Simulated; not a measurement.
# Bands by layer and vacuum level of monolayer YCBr, part 3 of 4

Aim: the bands that angle-resolved photoemission would see on monolayer YCBr, and the vacuum level.

DFT, LDA, plane-wave PAW, default files, scalar-relativistic.

So far. Step 2 (The crystal that the slab is cut from): At this lattice the functional leaves a pressure of -4.3 GPa, which narrows the bands against the functional's own equilibrium. At the Fermi level the DOS is 1.93 states/eV a cell, and on the broadened curves Y 4d holds 61 % of the total there.

## 4. Bands by layer (continued)

Peaks of A(k,E) at the labelled points: for each region the eleven nearest the zero at most, each over 6 % of that point's highest, and the highest may be left out; weight and spread sum the levels within three half widths or 0.3 eV, so near peaks share levels. Peaks of the spectral function, the first 40 of 123 rows:

```
point  weight on  E (eV)  A (1/eV)  weight near the peak  rms spread of levels (eV)
    S      total   -7.06     3.976                     1                          0
    S      total    -5.4     8.047                     2                      0.005
    S      total   -4.88     4.424                     1                          0
    S      total   -4.42     5.307                     2                      0.072
    S      total    -4.3      5.32                     2                      0.072
    S      total   -3.78     6.745                     2                      0.041
    S      total   -3.42     4.989                     2                      0.096
    S      total   -3.22     4.796                     2                      0.096
    S      total   -2.16     4.059                     1                          0
    S      total    1.86     4.272                     2                      0.144
    S      total    2.14     4.232                     2                      0.144
    S        top   -7.06     0.569                 0.141                          0
    S        top    -5.4     2.968                 0.744                      0.005
    S        top   -4.88     1.051                 0.226                          0
    S        top    -4.3      2.09                 0.683                      0.069
    S        top    -3.8     2.677                 0.801                      0.041
    S        top   -3.42     1.922                 0.634                      0.092
    S        top   -3.24     1.229                 0.634                      0.092
    S        top   -2.16     0.888                 0.216                          0
    S        top    1.86     1.565                 0.571                      0.136
    S        top    2.14     0.873                 0.571                      0.136
    S     middle   -7.06     2.348                 0.594                          0
    S     middle    -5.4     1.775                 0.429                      0.003
    S     middle   -4.88     1.999                 0.473                          0
    S     middle   -4.42     1.977                 0.538                      0.052
    S     middle   -3.78     1.162                 0.329                      0.041
    S     middle    -3.4     1.035                 0.634                      0.084
    S     middle   -3.22     2.015                 0.634                      0.084
    S     middle   -2.16     1.822                 0.452                          0
    S     middle    1.86     0.824                 0.671                      0.126
    S     middle    2.16     2.017                 0.671                      0.126
    Γ      total    -4.9     4.504                     2                      0.123
    Γ      total   -4.66     4.505                     2                      0.123
    Γ      total    -3.9     4.506                     2                      0.129
    Γ      total   -3.64     4.493                     2                      0.129
    Γ      total   -2.86     9.794                     4                      0.142
    Γ      total   -2.58     4.828                     3                      0.129
    Γ      total   -0.36      6.71                     2                      0.035
    Γ      total    1.04     4.035                     1                          0
    Γ      total    2.22      4.16                     1                          0
```

The DOS has structure finer than the step of the table below, so its rows give means over 1 eV, whole bins alone (the curve runs from -24.8 to 3.33 eV). Peaks (eV: height): total -22.3: 22.5, -15.8: 10.3, -4.8: 8.82, -4.1: 9.32; Br 4p -4.8: 4.06, -4.1: 6.57; C 2p -6.9: 1.45, -5.7: 1.81, -4.8: 2.92, -3.2: 2.11; Y 4d -4.7: 1.39, 2.0: 1.64, 2.6: 2.86, 3.2: 3.34; C 2s -14.6: 3.55, -6.9: 1.54.

* holds the states left over by the projection beside any projected weight of its own. The DOS by E, zero at the Fermi level; means over each step; 7 of 9 lines; values in states/eV/cell:

```
E (eV)   total    Br 4p     C 2p    Y 4d     C 2s     Y 5s    Y 5p*
   -24       0        0        0       0        0        0        0
   -23    4.65   0.0302   0.0993  0.0367   0.0778   0.0265        0
   -22    7.35   0.0311    0.105  0.0287   0.0172   0.0198        0
   -21       0        0        0       0        0        0        0
   -20       0        0        0       0        0        0        0
   -19       0        0        0       0        0        0        0
   -18       0        0        0       0        0        0        0
   -17  1.1e-4        0        0       0        0   2.2e-5   6.5e-7
   -16    3.89  0.00642  0.00992   0.280   0.0127    0.220   0.0586
   -15    1.45   8.1e-4    0.297   0.112    0.761   0.0608   0.0830
   -14   0.660   2.6e-4    0.150  0.0589    0.377   0.0172   0.0401
   -13       0        0        0       0        0        0        0
   -12       0        0        0       0        0        0        0
   -11       0        0        0       0        0        0        0
   -10       0        0        0       0        0        0        0
    -9       0        0        0       0        0        0        0
    -8  2.6e-4        0   9.2e-5  4.9e-5   8.9e-5   1.4e-5   1.3e-5
    -7    1.96   0.0791    0.623   0.398    0.661    0.134   0.0555
    -6    1.44    0.384    0.629   0.178   0.0513    0.153   0.0240
    -5    5.45     2.58     1.69   0.808    0.115    0.131    0.107
    -4    7.16     4.94     1.09   0.833   0.0668   0.0741    0.121
    -3    3.98     2.33    0.992   0.362    0.164   0.0379   0.0815
    -2   0.410   0.0562    0.139   0.209  0.00241   3.7e-4  0.00371
    -1   0.837   0.0774    0.314   0.426  0.00732  0.00102   0.0113
     0    1.39    0.101    0.424   0.821  0.00795  0.00392   0.0304
     1    1.28   0.0830    0.363   0.766  0.00815   0.0138   0.0397
     2    1.94   0.0741    0.446    1.23   0.0254   0.0342    0.115
```

Simulated valence spectra by photon energy, shown to 13 eV, since a deeper line would dwarf them at some energies; the 100 % can be that line's tail at the edge; this run's widths, added to any smearing of the DOS itself: Gaussian 0.2 eV, Lorentzian 0.2 eV plus 0.08 an eV of depth. Table of intensity by binding energy, zero at the Fermi level; values in % of the maximum within 13 eV:

```
binding energy (eV)  21.2 eV  60 eV  100 eV  1486.7 eV  5414.7 eV
               -1.0     1.25   1.87    1.87       1.44       1.55
               -0.5     2.05   2.93    2.77       1.95       1.93
                0.0     10.3   13.7    11.3       6.19       4.23
                0.5     15.4   21.4    17.5       8.82       5.82
                1.0     12.8   18.4    15.5       7.92       5.91
                1.5     11.7   15.9    13.9       8.13       6.66
                2.0     12.2   15.4    14.5       9.83       8.88
                2.5     19.7   23.4    24.3       18.5       18.3
                3.0     61.0   73.3    76.5       56.6       55.9
                3.5     81.8   78.0    85.6       81.7       81.6
                4.0     99.6   90.4    99.0       99.7       99.7
                4.5     88.0   98.0    99.1       80.4       79.2
                5.0     64.5   82.6    81.5       56.5       55.8
                5.5     39.6   61.5    60.0       34.0       35.0
                6.0        -   37.9    38.2       17.3       18.0
                6.5        -   38.2    43.1       12.3       12.0
                7.0        -   48.3    56.2       12.5       11.7
                7.5        -   21.1    24.4       6.62       6.74
                8.0        -   9.37    10.8       4.09       4.67
                8.5        -   5.85    6.79       3.26       4.06
                9.0        -   4.45    5.26       2.94       3.89
                9.5        -   3.83    4.64       2.83       3.96
               10.0        -   3.60    4.48       2.87       4.19
               10.5        -   3.63    4.66       3.02       4.57
               11.0        -   3.89    5.15       3.28       5.14
               11.5        -   4.44    6.03       3.68       5.94
               12.0        -   5.39    7.49       4.27       7.09
               12.5        -   7.03    9.96       5.16       8.79
```

Maxima picked by a test of local sharpness, so broad peaks and shoulders can be missing; peaks within 0.45 eV of a curve's cut are left out. Valence peaks, by row:

```
photon energy (eV)  binding energy (eV)  height (% of the maximum within 13 eV)  main shell  its share (%)
              21.2                 4.05                                     100       Br 4p          76.63
              21.2                  1.1                                   13.06        Y 4d          44.32
              21.2                  0.3                                   17.57        Y 4d          56.27
                60                22.45                                    72.1        Y 4p          92.64
                60                 15.7                                   52.45       Br 4s          75.32
                60                14.75                                   48.45        C 2s          49.83
                60                  6.9                                   50.79        C 2s          48.47
                60                 4.65                                     100        C 2p          60.33
                60                  3.2                                   83.17        C 2p           52.5
                60                 1.05                                   18.69        C 2p          70.77
                60                  0.3                                   23.69        C 2p          70.28
               100                22.45                                   50.18        Y 4p          87.25
               100                15.75                                   93.03       Br 4s          83.95
               100                  6.9                                   59.02        C 2s          62.89
               100                  4.6                                   99.43        C 2p          44.56
               100                  4.1                                     100       Br 4p          53.76
               100                  3.2                                   88.09       Br 4p          43.35
               100                  1.1                                   15.79        C 2p          62.15
               100                  0.3                                   19.24        C 2p          64.45
              1487                22.45                                   169.9        Y 4p          98.83
              1487                 15.8                                    54.6       Br 4s          87.38
              1487                  6.8                                   13.35       Br 4p          35.19
              1487                    4                                     100       Br 4p           90.3
              1487                  0.3                                   9.854        Y 4d          59.27
              5415                22.45                                   212.6        Y 4p          98.44
              5415                 15.8                                   120.5       Br 4s          93.73
              5415                  6.8                                   12.53       Br 4p          38.19
              5415                    4                                     100       Br 4p          91.95
              5415                  0.3                                   6.207       Br 4p             53
```

The planar mean, electrostatic potential oscillates, so the rows of the table below give means over windows of 1 Å about each position, cut where the curve ends. Its maxima inside the range that stand out by 2 % of the span (Å: eV): 8.4: -2.87, 10.8: -6.16, 13.3: -2.87. Its minima: 7.5: -9.99, 9.4: -11.9, 12.3: -11.9, 14.2: -9.99.

From the Fermi level. Planar mean, electrostatic potential against z; means over each step:

z (Å), planar mean, electrostatic potential (eV) and a bar from the least value:
```
        0        4.8 ##############################
        1        4.8 ##############################
        2        4.8 ##############################
        3        4.8 ##############################
        4        4.7 ##############################
        5        4.7 ##############################
        6        4.2 #############################
        7       -3.6 #############
        8       -6.6 #######
        9       -8.9 ###
       10       -8.9 ###
       11       -6.8 #######
       12      -10.3 
       13       -6.2 ########
       14       -8.2 ####
       15        0.5 #####################
       16        4.6 ##############################
       17        4.7 ##############################
       18        4.8 ##############################
       19        4.8 ##############################
       20        4.8 ##############################
       21        4.8 ##############################
```

The intensity has structure finer than the step of the table below, so its rows give means over 1 eV, whole bins alone (the curve runs from -24.8 to 1.43 eV). Peaks (eV: height): Br K-beta valence -4.0: 100.0; Br K-beta valence, E along x -4.0: 97.2; Br K-beta valence, E along y -3.9: 95.7; Br K-beta valence, E along z -4.1: 108; Br L3-N1 -15.8: 99.9.

Shapes are the site's partial DOS without matrix elements, which overweights lines from ligand s bands. The intensity by emission energy less the core level's binding energy, zero at the Fermi level; means over each step; 7 of 10 lines; values in % of the unpolarised maximum:

```
emission energy less the core level's binding energy (eV)  Br K-beta valence  Br K-beta valence, E along x  Br K-beta valence, E along y  Br K-beta valence, E along z  Br L3-N1  Y L-beta2    C K
                                                      -24              0.947                         0.900                         0.927                          1.01      2.59       2.18   1.34
                                                      -23               1.13                          1.07                          1.11                          1.22      3.55       3.07   3.13
                                                      -22               1.21                          1.16                          1.19                          1.28      4.42       3.27   3.19
                                                      -21               1.19                          1.16                          1.18                          1.24      5.50       2.89   1.44
                                                      -20               1.19                          1.17                          1.18                          1.22      7.78       2.92  0.802
                                                      -19               1.26                          1.25                          1.26                          1.28      12.6       3.64  0.664
                                                      -18               1.40                          1.39                          1.40                          1.40      23.6       5.44  0.761
                                                      -17               1.59                          1.59                          1.60                          1.59      51.8       9.52   1.20
                                                      -16               1.85                          1.85                          1.86                          1.85      92.8       15.5   2.81
                                                      -15               2.17                          2.17                          2.18                          2.17      71.1       16.5   9.10
                                                      -14               2.59                          2.58                          2.59                          2.59      32.9       12.3   8.07
                                                      -13               3.17                          3.16                          3.17                          3.18      16.2       7.90   2.42
                                                      -12               4.00                          3.99                          3.99                          4.01      9.31       6.17   1.30
                                                      -11               5.23                          5.22                          5.22                          5.24      6.02       6.21   1.12
                                                      -10               7.14                          7.13                          7.13                          7.15      4.24       7.69   1.33
                                                       -9               10.3                          10.3                          10.3                          10.3      3.23       11.6   2.11
                                                       -8               16.1                          16.1                          16.2                          16.1      2.74       21.6   5.85
                                                       -7               27.4                          27.6                          27.6                          27.1      2.82       39.8   26.5
                                                       -6               49.2                          49.6                          49.6                          48.3      3.18       57.1   38.6
                                                       -5               80.5                          79.3                          78.7                          83.6      3.67       87.4   80.5
                                                       -4               98.0                          95.6                          94.2                           104      3.72       94.4   66.4
                                                       -3               78.5                          80.0                          79.9                          75.4      2.18       68.8   52.5
                                                       -2               45.4                          47.0                          47.3                          41.8      1.23       55.2   13.8
                                                       -1               25.4                          25.8                          26.0                          24.5     0.909       61.4   19.2
                                                        0               15.5                          15.4                          15.6                          15.4     0.751       49.2   14.7
```

Table of broadened DOS, unweighted empty DOS by E, zero at the Fermi level; read off at these points:

E (eV), broadened DOS, unweighted empty DOS (states/eV/cell) and a bar:
```
    -0.93       0.00 
    -0.82       0.00 
    -0.72       0.00 
    -0.62       0.00 
    -0.53       0.01 
    -0.42       0.03 
    -0.33       0.09 #
    -0.23       0.19 ##
    -0.12       0.35 ###
    -0.03       0.57 #####
     0.07       0.79 #######
     0.17       0.99 ########
     0.28       1.14 #########
     0.38       1.24 ##########
     0.47       1.29 ###########
     0.57       1.31 ###########
     0.68       1.31 ###########
     0.78       1.30 ###########
     0.88       1.28 ###########
     0.97       1.28 ###########
     1.07       1.27 ###########
     1.18       1.26 ##########
     1.27       1.25 ##########
     1.38       1.25 ##########
     1.48       1.27 ###########
     1.57       1.35 ###########
     1.68       1.47 ############
     1.77       1.63 ##############
     1.88       1.80 ###############
     1.98       1.94 ################
     2.08       2.06 #################
     2.17       2.20 ##################
     2.27       2.44 ####################
     2.38       2.77 #######################
     2.48       3.13 ##########################
     2.58       3.43 ############################
     2.67       3.62 ##############################
```

Recipe: projected DOS times atomic cross section and asymmetry factor (linear light, 30° from the polarisation), occupied states only, Fermi edge at 300 K, a Lorentzian width of 0.2 eV growing by 0.08 eV per eV of binding energy, and a resolution of 0.2 eV. Each atom is damped by exp[−depth/(λ cos θ)], θ = 60° from the normal, λ from the universal curve. Curves are cut 10 eV under the photon energy, above any shell that the free atom's threshold puts out of reach, or at the lower edge of the window: 6 eV at 21.2 eV, 24.8 eV at 60 eV, 24.8 eV at 100 eV, 24.8 eV at 1486.7 eV and 24.8 eV at 5414.7 eV. A star in tables and legends marks shells that hold the states left over by the projection (0.3 % of the filled ones), a stand-in for orbitals that the files don't project on. Matrix elements of the solid and inelastic losses aren't modelled, nor non-dipole terms, which matter above 3 keV.

How the area divides among the shells (%):

```
shell  21.2 eV  60 eV  100 eV  1486.7 eV  5414.7 eV
Br 4s      0.0   12.7    23.3       12.9       23.5
Br 4p     64.7   11.7    15.8       23.8       18.7
 Y 4p      0.0   26.7    16.3       57.0       54.8
 Y 4d     15.3    3.4     2.3        3.6        0.9
 C 2s      0.4   14.6    20.5        2.0        1.1
 C 2p     19.6   30.3    21.0        0.1        0.0
```

Cross sections used, in Mb an electron:

```
shell  21.2 eV  60 eV  100 eV  1486.7 eV  5414.7 eV
Br 4s        -  0.093   0.072     0.0013     9.5e-5
Br 4p      3.2  0.057   0.032     8.7e-4     3.2e-5
 Y 4p        -   0.17   0.062     0.0021     8.9e-5
 Y 4d      4.2  0.040   0.028     4.0e-4     4.7e-6
 C 2s     0.58   0.38    0.18     3.1e-4     6.8e-6
 C 2p      2.7   0.33   0.079     9.8e-6     5.9e-8
```

Run time: 22 s on 2 threads of AMD EPYC 7R43 (Zen 3), shared host (SCF, states at listed k-points, fields at the nuclei and DOS, LDA, YCBr, 6 atoms, k-mesh 12×12×1, cutoff 420 eV).

[end of part 3 of 4]

[Logs are printed without paths, hosts, clocks, repeated set-up lines and the standing remarks that a program may print on its own settings, such as how far it seeks lower states.]

[Hosts, paths, dates, database ids (printed as entryN), source tags and the programs' standing remarks are cut or masked in the printed files.]

[Maps of the electrostatic potential energy from the program leave out the sawtooth potential of an applied field or a dipole correction, so their vacuum need not be flat; work functions include it.]
